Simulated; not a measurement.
## Where Sb_Al puts its levels in the gap of AlN (P6_3mc)

Wanted: the transition levels of a substitutional impurity in AlN (P6_3mc), from a cell of 72 host atoms with 1 Al taken out and 1 Sb put in.

Method: place-levels on r2SCAN runs: charge-transition levels and formation energies with image-charge correction and potential alignment at the atomic sites; PAW set soft_1.

### 1. Starting point

The cell holds 72 atoms: 35 Al, 36 N and 1 Sb. Cell: a = 9.320 Å, b = 9.320 Å, c = 9.956 Å, α = 90.0°, β = 90.0°, γ = 120.0°. It derives from AlN (space group P6_3mc). Nearest the centre at fractional (0.444, 0.556, 0.500): Sb34 at 0.00 Å, N11 at 1.89 Å, N43 at 1.89 Å, N35 at 1.89 Å, N40 at 1.90 Å, Al9 at 3.07 Å, Al13 at 3.07 Å, Al41 at 3.07 Å.

Structure file:

```xyz
72
Lattice="9.3196 0.0000 0.0000 -4.6598 8.0710 0.0000 0.0000 0.0000 9.9565" Properties=species:S:1:pos:R:3 pbc="T T T"
Al    1.5533    0.8968    2.4852
Al    0.0000    1.7936    4.9743
N     1.5533    0.8968    4.3848
N     0.0000    1.7936    1.8957
Al    1.5533    0.8968    7.4634
Al    0.0000    1.7936    9.9525
N     1.5533    0.8968    9.3631
N     0.0000    1.7936    6.8739
Al    0.0000    3.5871    2.4852
Al   -1.5533    4.4839    4.9743
N     0.0000    3.5871    4.3848
N    -1.5533    4.4839    1.8957
Al    0.0000    3.5871    7.4634
Al   -1.5533    4.4839    9.9525
N     0.0000    3.5871    9.3631
N    -1.5533    4.4839    6.8739
Al   -1.5533    6.2774    2.4852
Al   -3.1065    7.1742    4.9743
N    -1.5533    6.2774    4.3848
N    -3.1065    7.1742    1.8957
Al   -1.5533    6.2774    7.4634
Al   -3.1065    7.1742    9.9525
N    -1.5533    6.2774    9.3631
N    -3.1065    7.1742    6.8739
Al    4.6598    0.8968    2.4852
Al    3.1065    1.7936    4.9743
N     4.6598    0.8968    4.3848
N     3.1065    1.7936    1.8957
Al    4.6598    0.8968    7.4634
Al    3.1065    1.7936    9.9525
N     4.6598    0.8968    9.3631
N     3.1065    1.7936    6.8739
Al    3.1065    3.5871    2.4852
Sb    1.5533    4.4839    4.9743
N     3.1065    3.5871    4.3848
N     1.5533    4.4839    1.8957
Al    3.1065    3.5871    7.4634
Al    1.5533    4.4839    9.9525
N     3.1065    3.5871    9.3631
N     1.5533    4.4839    6.8739
Al    1.5533    6.2774    2.4852
Al    0.0000    7.1742    4.9743
N     1.5533    6.2774    4.3848
N     0.0000    7.1742    1.8957
Al    1.5533    6.2774    7.4634
Al    0.0000    7.1742    9.9525
N     1.5533    6.2774    9.3631
N     0.0000    7.1742    6.8739
Al    7.7663    0.8968    2.4852
Al    6.2130    1.7936    4.9743
N     7.7663    0.8968    4.3848
N     6.2130    1.7936    1.8957
Al    7.7663    0.8968    7.4634
Al    6.2130    1.7936    9.9525
N     7.7663    0.8968    9.3631
N     6.2130    1.7936    6.8739
Al    6.2130    3.5871    2.4852
Al    4.6598    4.4839    4.9743
N     6.2130    3.5871    4.3848
N     4.6598    4.4839    1.8957
Al    6.2130    3.5871    7.4634
Al    4.6598    4.4839    9.9525
N     6.2130    3.5871    9.3631
N     4.6598    4.4839    6.8739
Al    4.6598    6.2774    2.4852
Al    3.1065    7.1742    4.9743
N     4.6598    6.2774    4.3848
N     3.1065    7.1742    1.8957
Al    4.6598    6.2774    7.4634
Al    3.1065    7.1742    9.9525
N     4.6598    6.2774    9.3631
N     3.1065    7.1742    6.8739
```

The host's dielectric constants go in as inputs: (4.49, 4.49, 4.72) for the electrons alone, (8.15, 8.15, 9.65) with the ions, computed on the host (DFPT, PBEsol, on the r2SCAN cell), and a cell off the functional's own equilibrium shifts the ionic part.

The cell's shortest repeat is 9.3 Å.

### 2. Charge states

Levels follow from differences of total energies between charge states, each relaxed by itself.

Each atom starts 0.05 Å or so off its site in a random direction: a symmetric start keeps its symmetry, and would miss off-centre moves and Jahn–Teller distortions. Forces are taken at one point at (¼, ¼, ¼). The cell holds 1 electron more than the neutral one, with a uniform background that keeps it neutral on the whole. The electron count is odd, so at least one spin is unpaired; this run locks the moment at 1 μB.

The sampling was tested on the host first: at the k-points planned (1x1x1 shifted 0.25 0.25 0.25) its energy lies -0.014 eV an atom from the dense-mesh value, under the bound of 0.02 eV set for this test; that bounds the host's error, not the defect's.

One state's input; the others differ in charge, spin, start and seed, and in occupations where the table says so.

Contents of qm1_M1.relax/input.yaml:

```yaml
crystal:
  lattice:
    - [3.10652185, 3.0e-08, 0.0]
    - [-1.55326095, 2.69032682, 0.0]
    - [0.0, 0.0, 4.97823886]
  atoms:
    - { symbol: Al, position: [0.66666667, 0.33333333, 0.49920333] }
    - { symbol: Al, position: [0.33333333, 0.66666667, 0.99920333] }
    - { symbol: "N", position: [0.66666667, 0.33333333, 0.88079667] }
    - { symbol: "N", position: [0.33333333, 0.66666667, 0.38079667] }
  supercell: [3, 3, 2]
  defects: [{ substitution: { at: 33, symbol: Sb } }]
total_charge: -1
basis:
  ecutwfc: 500
  xc_grid: 2
hamiltonian:
  xc: r2scan
  pseudopotentials: { kind: paw, paw: { folder: soft_1 } }
kpoints:
  mp_grid: { grid: [1, 1, 1], shift: [0.25, 0.25, 0.25] }
magnetization:
  spin_polarized: true
  initial_magnetization: 1
  spin_locking: { lock_magnetization: hard }
scf:
  occupations: { method: fixed }
  max_iter: 100
output:
  forces: true
  charged_corrections: { epsilon: [4.49, 4.49, 4.72], static_epsilon: [8.15, 8.15, 9.65] }
relax:
  f_tol: 0.02
  max_steps: 80
  random_displacement: { amplitude: 0.05, seed: 9963 }
checkpoint:
  write: "../qm1_M1.relax.run"
  compress: false
  write_wavefunctions: true
  write_every: 100000
```

Command:

```bash
> dft run input.yaml --threads 4 --pin off --max-ram 7536MiB --backend cpu --events-out ev --progress --plain --runs-dir out
```

The relaxed structure is kept and the sampling changed to a 2×2×2 shifted mesh.

The run of this state that the levels use, under r2SCAN:

Contents of qm1_M1.point/input.yaml:

```yaml
crystal:
  checkpoint: "../qm1_M1.relax.run"
  host: checkpoint
total_charge: -1
basis:
  ecutwfc: 500
  xc_grid: 2
hamiltonian:
  xc: r2scan
  pseudopotentials: { kind: paw, paw: { folder: soft_1 } }
kpoints:
  mp_grid: { grid: [2, 2, 2], shift: [0.5, 0.5, 0.5] }
magnetization:
  spin_polarized: true
  initial_magnetization: 1
  spin_locking: { lock_magnetization: hard }
scf:
  occupations: { method: fermi_dirac, width: 0.01 }
  max_iter: 100
output:
  forces: true
  eigenvalues: true
  charged_corrections:
    epsilon: [4.49, 4.49, 4.72]
    static_epsilon: [8.15, 8.15, 9.65]
    defect_position: [0.444444, 0.555556, 0.499602]
  eigenstates: { localisation: true }
  populations: true
  efg: {}
  band_densities: [{ bands: [v1, v1] }, { bands: [c1, c1] }]
  write_density: true
  write_potential: true
  volumetric_format: npy
checkpoint:
  read: "../qm1_M1.relax.run"
  write: "../qm1_M1.point.run"
  compress: false
  write_wavefunctions: false
  write_every: 100000
```

Relaxations under r2SCAN at one point at (¼, ¼, ¼); times on 4 threads of Intel Xeon Platinum 8488C (Sapphire Rapids), shared host:

```tsv
charge	moment (μB)	occupations	outcome	steps	largest displacement against the far atoms (Å)	time
−1	1	fixed	converged	13	0.83	4.2 min
0	0	fixed	converged	12	0.80	91 s
+1	1	fixed	converged	11	0.27	3.6 min
+2	0	fixed	converged	5	0.10	44 s
```

Single points under r2SCAN at a 2×2×2 shifted mesh; times on 4 threads of Intel Xeon Platinum 8488C (Sapphire Rapids), shared host:

```tsv
charge	moment (μB)	occupations	outcome	time
−1	1	fermi-dirac	converged	2.1 min
0	0	fermi-dirac	converged	40 s
+1	1	fermi-dirac	converged	99 s
+2	0	fermi-dirac	converged	39 s
```

Distances (Å) from Sb34 to the nearest atoms after relaxation with r2SCAN:

```tsv
charge	moment (μB)	1.	2.	3.	4.	5.	6.
−1	1	N 2.10	N 2.13	N 2.35	N 2.56	Al 2.93	Al 2.96
0	0	N 2.07	N 2.08	N 2.08	N 2.65	Al 3.12	Al 3.12
+1	1	N 2.05	N 2.07	N 2.08	N 2.13	Al 3.05	Al 3.06
+2	0	N 1.97	N 1.97	N 1.97	N 1.99	N 3.02	Al 3.15
```

### 3. Levels against the band edges, r2SCAN

A charged cell interacts with its images and the background, and its potential has another zero than the host's. place-levels removes the first by a point-charge model, screened by the static dielectric constant since the ions have relaxed around the charge, and the second by comparing potentials at atoms far from the defect.

The host is a run of the defect-free crystal in the same cutoffs, grids and k-points, so that basis and sampling errors cancel in part in the differences. The host is run in a cell of 8 atoms on a matching mesh. Its band edges are searched through the zone by a band path, so the gap is smaller than, or equal to, that on the mesh. Chemical potentials are energies per atom of Al (fcc) and Sb (A7 rhombohedral), run with the same functional and cutoff.

Contents of levels.point.yaml:

```yaml
host:
  run: host.point.run
states: [qm1_M1.point.run, q0.point.run, qp1_M1.point.run, qp2.point.run]
geometry_from:
  qm1_M1.point.run: qm1_M1.relax.run
  q0.point.run: q0.relax.run
  qp1_M1.point.run: qp1_M1.relax.run
  qp2.point.run: qp2.relax.run
  host.point.run: host.relax.run
chemical_potentials:
  Al:
    energy: -540.418346
    dataset: <sha256 of the dataset>
  Sb:
    energy: -6499.197686
    dataset: <sha256 of the dataset>
epsilon: [4.49, 4.49, 4.72]
static_epsilon: [8.15, 8.15, 9.65]
vertical:
  - { from: qm1_M1.point.run, to: qm1_M1.point_neutral.run }
  - { from: qp1_M1.point.run, to: qp1_M1.point_neutral.run }
  - { from: qp2.point.run, to: qp2.point_neutral.run }
```

Command:

```bash
> dft place-levels levels.point.yaml -- --threads 4 --pin off --max-ram 7536MiB
```

Numbers of over 12 decimals in the logs are rounded to 6 here.

The program printed:

```text
[... repeated set-up lines and file paths are left out, and long positions are rounded to six places ...]
(+2/+1) 2.582 eV above the valence edge, 2.296 eV under the conduction edge; not on the lower envelope
(+1/0) 2.581 eV above the valence edge, 2.297 eV under the conduction edge; not on the lower envelope
(0/-1) 4.256 eV above the valence edge, 0.622 eV under the conduction edge
(+2/0) 2.581 eV above the valence edge, 2.296 eV under the conduction edge: charges between them are lowest nowhere
formation energy of charge +2: +2.278 eV with the Fermi level at the valence edge
formation energy of charge +1: +4.860 eV with the Fermi level at the valence edge
formation energy of charge 0: +7.441 eV with the Fermi level at the valence edge
formation energy of charge -1: +11.697 eV with the Fermi level at the valence edge
vertical -1 to 0: no energy, since no alignment is typed
  the change from vertical[0].from (qm1_M1.point.run) to vertical[0].to (qm1_M1.point_neutral.run): by its potential at epsilon [4.49, 4.49, 4.72] it stands at 0.491 0.555 0.511, with an rms radius of about 2.2 Å (1.7 1.0 0.8 Å across the planes of the cell's [...]
vertical +1 to 0: no energy, since no alignment is typed
  the change from vertical[1].from (qp1_M1.point.run) to vertical[1].to (qp1_M1.point_neutral.run): by its potential at epsilon [4.49, 4.49, 4.72] it stands at 0.448 0.500 0.490, with an rms radius of about 2.0 Å (1.2 0.9 1.3 Å across the planes of the cell's [...]
vertical +2 to 0: no energy, since no alignment is typed
  the change from vertical[2].from (qp2.point.run) to vertical[2].to (qp2.point_neutral.run): by its potential at epsilon [4.49, 4.49, 4.72] it stands at 0.472 0.529 0.480, with an rms radius of about 2.4 Å (1.3 1.3 1.4 Å across the planes of the cell's [...]
  edges by r2scan, gap 4.878 eV; the host is sampled to repeats of 18.64 Å
  the defect's cells are sampled to repeats of 18.64 Å, like sampling
  charge +2: -39395.8494 eV with its correction of +1.669 eV, at epsilon [8.15, 8.15, 9.65], aligned at sites: +0.3091 eV, mean over 33 atomic sites at or beyond 4.66 Å from the host's site at [0.4444, 0.5556, 0.4997] by the defect at [0.4444, 0.5556, [...]
  charge +1: -39386.3491 eV with its correction of +0.586 eV, at epsilon [8.15, 8.15, 9.65], aligned at sites: +0.3231 eV, mean over 33 atomic sites at or beyond 4.66 Å from the host's site at [0.4444, 0.5556, 0.4997] by the defect at [0.4444, 0.5556, [...]
  charge 0: +0.000 eV for its dipole among its images, +0.000 omitted
  charge -1: -39365.6760 eV with its correction of -0.115 eV, at epsilon [8.15, 8.15, 9.65], aligned at sites: +0.3777 eV, mean over 33 atomic sites at or beyond 4.66 Å from the host's site at [0.4444, 0.5556, 0.4997] by the defect at [0.4444, 0.5556, [...]
  of states[3] (qp2.point.run): it parts from the run that its charge is read beside by 2 carriers, of which the mean alone is read, by its potential at epsilon [4.49, 4.49, 4.72], taken for that of held ions (one typed too small widens it): that is narrow, [...]
  of states[2] (qp1_M1.point.run): its displacements don't fall off away from the defect: farther atoms stand 0.02 Å off the host's places. [...]
  of states[1] (q0.point.run): its alignment with the host at atomic sites is doubtful: the mean over the far sites moves by -0.0573 eV from their farther parts to their nearer, more than 0.05 eV. [...]
  of states[0] (qm1_M1.point.run): it parts from the run at its places by a charge that spreads by about 1.7 Å along one vector (1.4 Å or more is wide), by its potential at epsilon [4.49, 4.49, 4.72], taken for that of held ions (one typed too small widens [...]
  of vertical[0].from (qm1_M1.point.run): its displacements don't fall off away from the defect: farther atoms stand 0.034 Å off the host's places. [...]
  of vertical[0].to (qm1_M1.point_neutral.run): its displacements don't fall off away from the defect: farther atoms stand 0.034 Å off the host's places. [...]
  of vertical[1].from (qp1_M1.point.run): its displacements don't fall off away from the defect: farther atoms stand 0.02 Å off the host's places. [...]
  of vertical[1].to (qp1_M1.point_neutral.run): its displacements don't fall off away from the defect: farther atoms stand 0.02 Å off the host's places. [...]
  of vertical[2].from (qp2.point.run): its displacements don't fall off away from the defect: farther atoms stand 0.014 Å off the host's places. [...]
  of vertical[2].to (qp2.point_neutral.run): its displacements don't fall off away from the defect: farther atoms stand 0.014 Å off the host's places. [...]
```

Run time: 0.46 s. Hardware: 4 threads of Intel Xeon Platinum 8488C (Sapphire Rapids), shared host.

Levels between the charges placed, in eV above the valence top:

```tsv
	gap (eV)	(+2/+1)	(+1/0)	(0/−1)
r2SCAN	4.88	2.58	2.58	4.26
```

Corrections by state:

```tsv
charge	moment (μB)	image terms and alignment (eV)	band filling (eV)	ε used	over the lowest of its charge, as the program ranks them, band filling apart (eV)
+2	0.0	1.669	-	principal values (8.15, 8.15, 9.65)	0.000
+1	1.0	0.586	-	principal values (8.15, 8.15, 9.65)	0.000
0	0.0	0.000	-	-	0.000
−1	1.0	-0.115	-	principal values (8.15, 8.15, 9.65)	0.000
```

The charged structures listed were also run neutral, and place-levels reads from each pair, by the potential or the spins, how wide the charge is by which they differ; that can be the carrier of either run.

```tsv
charge	rms radius (Å)	spread where it is widest against the cell (Å)	wide from (Å)	reading
+2	2.4	1.32	1.40	narrow
+1	2.0	1.21	1.40	narrow
−1	2.2	1.73	1.40	wide
```

The neutral runs of these pairs need not share the spin of the lowest neutral state, and very wide values only mean spread over the cell.

From the program's caveats on the states, each cut to its opening words:

- charge +2: it parts from the run that its charge is read beside by 2 carriers, of which the mean alone is read, by its potential at epsilon [4.49, 4.49, 4.72], taken for [...]
- charge +2: its alignment with the host at atomic sites is doubtful: the mean over the far sites moves by -0.0512 eV from their farther parts to their nearer, more than [...]
- charge +2: its displacements don't fall off away from the defect: farther atoms stand 0.014 Å off the host's places
- charge +1 (1 μB): its displacements don't fall off away from the defect: farther atoms stand 0.02 Å off the host's places
- charge +1 (1 μB), −1 (1 μB): flagged: stability check not made
- charge 0: its alignment with the host at atomic sites is doubtful: the mean over the far sites moves by -0.0573 eV from their farther parts to their nearer, more than [...]
- charge 0: its displacements don't fall off away from the defect: farther atoms stand 0.036 Å off the host's places
- charge −1 (1 μB): it parts from the run at its places by a charge that spreads by about 1.7 Å along one vector (1.4 Å or more is wide), by its potential at epsilon [4.49, 4.49, [...]
- charge −1 (1 μB): its displacements don't fall off away from the defect: farther atoms stand 0.034 Å off the host's places

Chemical potentials of the elements' reference phases, run alike. Formation energies (elemental references), with the Fermi level at the valence top and at the conduction bottom (gap 4.88 eV):

```tsv
charge	at valence top (eV)	at conduction bottom (eV)	correction included (eV)
+2	2.28	12.03	1.67
+1	4.86	9.74	0.59
0	7.44	7.44	0.00
−1	11.70	6.82	-0.11
```

```csv
Fermi level (eV),lowest formation energy (eV)
0.00,2.28
0.44,3.16
0.89,4.05
1.33,4.94
1.77,5.82
2.22,6.71
2.66,7.44
3.11,7.44
3.55,7.44
3.99,7.44
4.43,7.26
4.88,6.82
```

### 4. The same at the relaxations' own k-points

The relaxations' own energies give the levels at their sampling, for comparison.

Contents of levels.relax_mesh.yaml:

```yaml
host:
  run: host.relax.run
states: [qm1_M1.relax.run, q0.relax.run, qp1_M1.relax.run, qp2.relax.run]
chemical_potentials:
  Al:
    energy: -540.418346
    dataset: <sha256 of the dataset>
  Sb:
    energy: -6499.197686
    dataset: <sha256 of the dataset>
```

Command:

```bash
> dft place-levels levels.relax_mesh.yaml -- --threads 4 --pin off --max-ram 7536MiB
```

The program printed:

```text
(+2/+1) 2.630 eV above the valence edge, 2.256 eV under the conduction edge
(+1/0) 2.663 eV above the valence edge, 2.223 eV under the conduction edge
(0/-1) 4.251 eV above the valence edge, 0.635 eV under the conduction edge
formation energy of charge +2: +2.209 eV with the Fermi level at the valence edge
formation energy of charge +1: +4.838 eV with the Fermi level at the valence edge
formation energy of charge 0: +7.501 eV with the Fermi level at the valence edge
formation energy of charge -1: +11.752 eV with the Fermi level at the valence edge
  edges by r2scan, gap 4.886 eV; the host is sampled to repeats of 13.64 Å
[... the lines on each state left out ...]
```

Wall time 0.14 s (4 threads).

Levels between neighbouring charges, in eV above the valence top:

```tsv
	gap (eV)	(+2/+1)	(+1/0)	(0/−1)
one point at (¼, ¼, ¼)	4.89	2.63	2.66	4.25
a 2×2×2 shifted mesh	4.88	2.58	2.58	4.26
```

Going from one point at (¼, ¼, ¼) to a 2×2×2 shifted mesh moves the levels that carry no band-filling term by up to 0.08 eV and formation energies against the elements by up to 0.07 eV.

### 5. What came out

| Property | Result |
| --- | --- |
| gap of the host | 4.88 eV (r2SCAN) |
| level (plus 2/plus 1) | 2.58 eV above the valence top, not a change between lowest states |
| level (plus 1/0) | 2.58 eV above the valence top, not a change between lowest states |
| level (0/minus 1) | 4.26 eV above the valence top |
| level (plus 2/0) | 2.58 eV above the valence top |
| lowest of the charges placed, just above the valence top (0.02 eV) | +2 |
| lowest of the charges placed, just below the conduction bottom (0.02 eV) | −1 |
| lowest formation energy at mid-gap of the charges run, elemental references | 7.16 eV |

What this shows: Of the charges placed (−1, 0, +1 and +2), the lowest changes at 2.58 eV (+2/0) and 4.26 eV (0/−1) above the valence top, in a gap of 4.88 eV. (+2/0) passes over charge +1, which lies 0.00 eV above the two there; a lower structure or spin state of it, if missed, would change that. Charges above +2 and below −1 were not placed, so these runs say nothing of levels that involve them. States placed: +2 at 0 μB; +1 at 1 μB; 0 at 0 μB; −1 at 1 μB. Other spin states or structures, where not listed, weren't placed. Corrections reach 1.7 eV, so the cell is small for these charges and their levels are rough. Sb is taken at its element; compounds, which aren't counted here, bound the chemical potentials and would shift these formation energies. Going from one point at (¼, ¼, ¼) to a 2×2×2 shifted mesh moves the levels that carry no band-filling term by up to 0.08 eV and formation energies against the elements by up to 0.07 eV. The program doubts the alignment of potentials for at least one state, a sign that the cell is small. What this leaves open: r2SCAN makes the gap too small and tends to spread out bound carriers; where a gas molecule sets a chemical potential or the host's formation energy, its binding is uncorrected; spin–orbit coupling, which can matter with heavy atoms, is left out; force components of up to 0.21 eV/Å remain in a run at the final settings.

[Logs are printed without paths, hosts, clocks, repeated set-up lines and the standing remarks that a program may print on its own settings, such as how far it seeks lower states.]

[Hosts, paths, dates, database ids (printed as entryN), source tags and the programs' standing remarks are cut or masked in the printed files.]

[Where a table of states has a column of steps, it counts the stored structures, which are thinned; the runs took as many ionic steps or more.]

[A defect's name tells the site on which it was built; relaxed atoms can leave that site.]

[For some hosts the program warned that the k-mesh of the response run may be too coarse for force constants and the static dielectric constant; such warnings are not shown here.]
